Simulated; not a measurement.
## linear Au chain under tension and compression

Aim: how do moment and conductance of the linear Au chain follow its length?

The experiment to be reproduced. Gold chains pulled in break junctions under cryogenic vacuum at 4.2 K show an interatomic distance of 2.5 ± 0.2 Å and a conductance peak at 1 G0 (as cited by Thijssen et al., Phys. Rev. Lett. (2006), arXiv:cond-mat/0509376).

Method: DFT LDA, plane waves, PAW; relaxation of a chain's period, in the first sound run; inputs show where later runs differ.

## (1) Starting point

The cell holds 1 atom: 1 Au. Its edges and angles: a = 7.500 Å, b = 7.500 Å, c = 2.530 Å, α = 90.0°, β = 90.0°, γ = 90.0°. Vacuum lies along a and b. The structure's axis is c.

## (2) Relaxation of atoms and period

Band widths follow the bond lengths, so the chain is relaxed first. The atoms and the third cell vector are free; the box across stays fixed as vacuum. Moments are seeded so that a magnetic state can form if it lies lower. A Fermi-Dirac smearing is set since the result may be a metal. The pressure printed is a third of the stress's trace over the whole box, vacuum included; only the stress along the axis is relaxed.

File input.yaml:

```yaml
crystal:
  lattice:
    - [7.5, 0.0, 0.0]
    - [0.0, 7.5, 0.0]
    - [0.0, 0.0, 2.5296]
  atoms:
    - { symbol: Au, position: [0.5, 0.5, 0.0], spin: 0.5 }
magnetization:
  spin_polarized: true
kpoints:
  mp_grid: { grid: [1, 1, 32] }
scf:
  occupations: { method: fermi_dirac, width: 0.05 }
hamiltonian:
  xc: lda
relax:
  cell: { fix: [a, b, alpha, beta, gamma] }
  max_steps: 60
```

On the command line:

```console
$ dft run input.yaml --threads 4 --pin off --max-ram 8192MiB --backend cpu --events-out ev --progress --plain --runs-dir out
```

Planned after this: the chain at a fixed length, period over the relaxed period 0.88, k-mesh 1×1×37; at a set period, period over the relaxed period 0.92, k-mesh 1×1×35; at a set period, period over the relaxed period 0.96, k-mesh 1×1×34; the chain at a fixed length, period over the relaxed period 1, k-mesh 1×1×33; at a set period, period over the relaxed period 1.04, k-mesh 1×1×31; at a set period, period over the relaxed period 1.08, k-mesh 1×1×30; the chain at a fixed length, period over the relaxed period 1.13, k-mesh 1×1×29; at a set period, period over the relaxed period 1.2, k-mesh 1×1×27; at a set period, period over the relaxed period 1.3, k-mesh 1×1×25; side by side; A varied input.

Q: Predict the relaxed cell length, conductance at period × 0.88 and conductance at period × 1.3.

Against the measured 2.5 ± 0.2 Å: LDA 2.49 (-0.01). The measured chain is short and under tension between tips, while the computed one is endless and at rest. No moment survives at any length. The conductance goes from 2.99 G₀ at the shortest period to 1.000 G₀ at the longest, as band edges move through the Fermi level.

| Property | Result |
| --- | --- |
| relaxed cell length | 2.490 Å |
| conductance at period × 0.88 | 2.99 G₀ |
| conductance at period × 1.0 | 2.21 G₀ |
| conductance at period × 1.13 | 1.01 G₀ |
| conductance at period × 1.3 | 1.000 G₀ |
| absolute moment at period × 0.88 | 0 μB |
| absolute moment at period × 1.0 | 0 μB |
| absolute moment at period × 1.3 | 0 μB |

Transport is coherent and elastic here: the atoms are frozen, so scattering by vibrations plays no part. Spin-orbit coupling is left out, which matters for the bands of heavy atoms. One term of the program's error estimate for a conductance, of a junction or of the perfect wire, reaches 34 % in this session. Conductances of a perfect chain off the multiples of half a G0 come from band edges within the thermal window; the square box also splits pairs of bands that an isolated chain keeps degenerate, which moves such edges. The lead's cell of one atom keeps the chain straight and evenly spaced; a zigzag or dimerised form may lie lower.

Measured cost of this study's runs, whether or not they are used above (Au, 1 atom), all on 4 threads of Arm Neoverse V1, shared host:

| run | level | k-mesh | cutoff | wall time |
| --- | --- | --- | --- | --- |
| cell relaxation | LDA, spin-polarised | 1×1×32 | 420 eV | 5.4 s |
| SCF and transmission | LDA, spin-polarised | 1×1×37 | 420 eV | 18 s |
| SCF and transmission | LDA, spin-polarised | 1×1×35 | 420 eV | 17 s |
| SCF and transmission | LDA, spin-polarised | 1×1×34 | 420 eV | 17 s |
| SCF and transmission | LDA, spin-polarised | 1×1×33 | 420 eV | 21 s |
| SCF and transmission | LDA, spin-polarised | 1×1×31 | 420 eV | 20 s |
| SCF and transmission | LDA, spin-polarised | 1×1×30 | 420 eV | 20 s |
| SCF and transmission | LDA, spin-polarised | 1×1×29 | 420 eV | 13 s |
| SCF and transmission | LDA, spin-polarised | 1×1×27 | 420 eV | 12 s |
| SCF and transmission | LDA, spin-polarised | 1×1×25 | 420 eV | 13 s |
| SCF and transmission (ended with an error) | LDA+U | 1×1×33 | – | 0.16 s |

[Logs are printed without paths, hosts, clocks, repeated set-up lines and the standing remarks that a program may print on its own settings, such as how far it seeks lower states.]

[Hosts, paths, dates, database ids (printed as entryN), source tags and the programs' standing remarks are cut or masked in the printed files.]
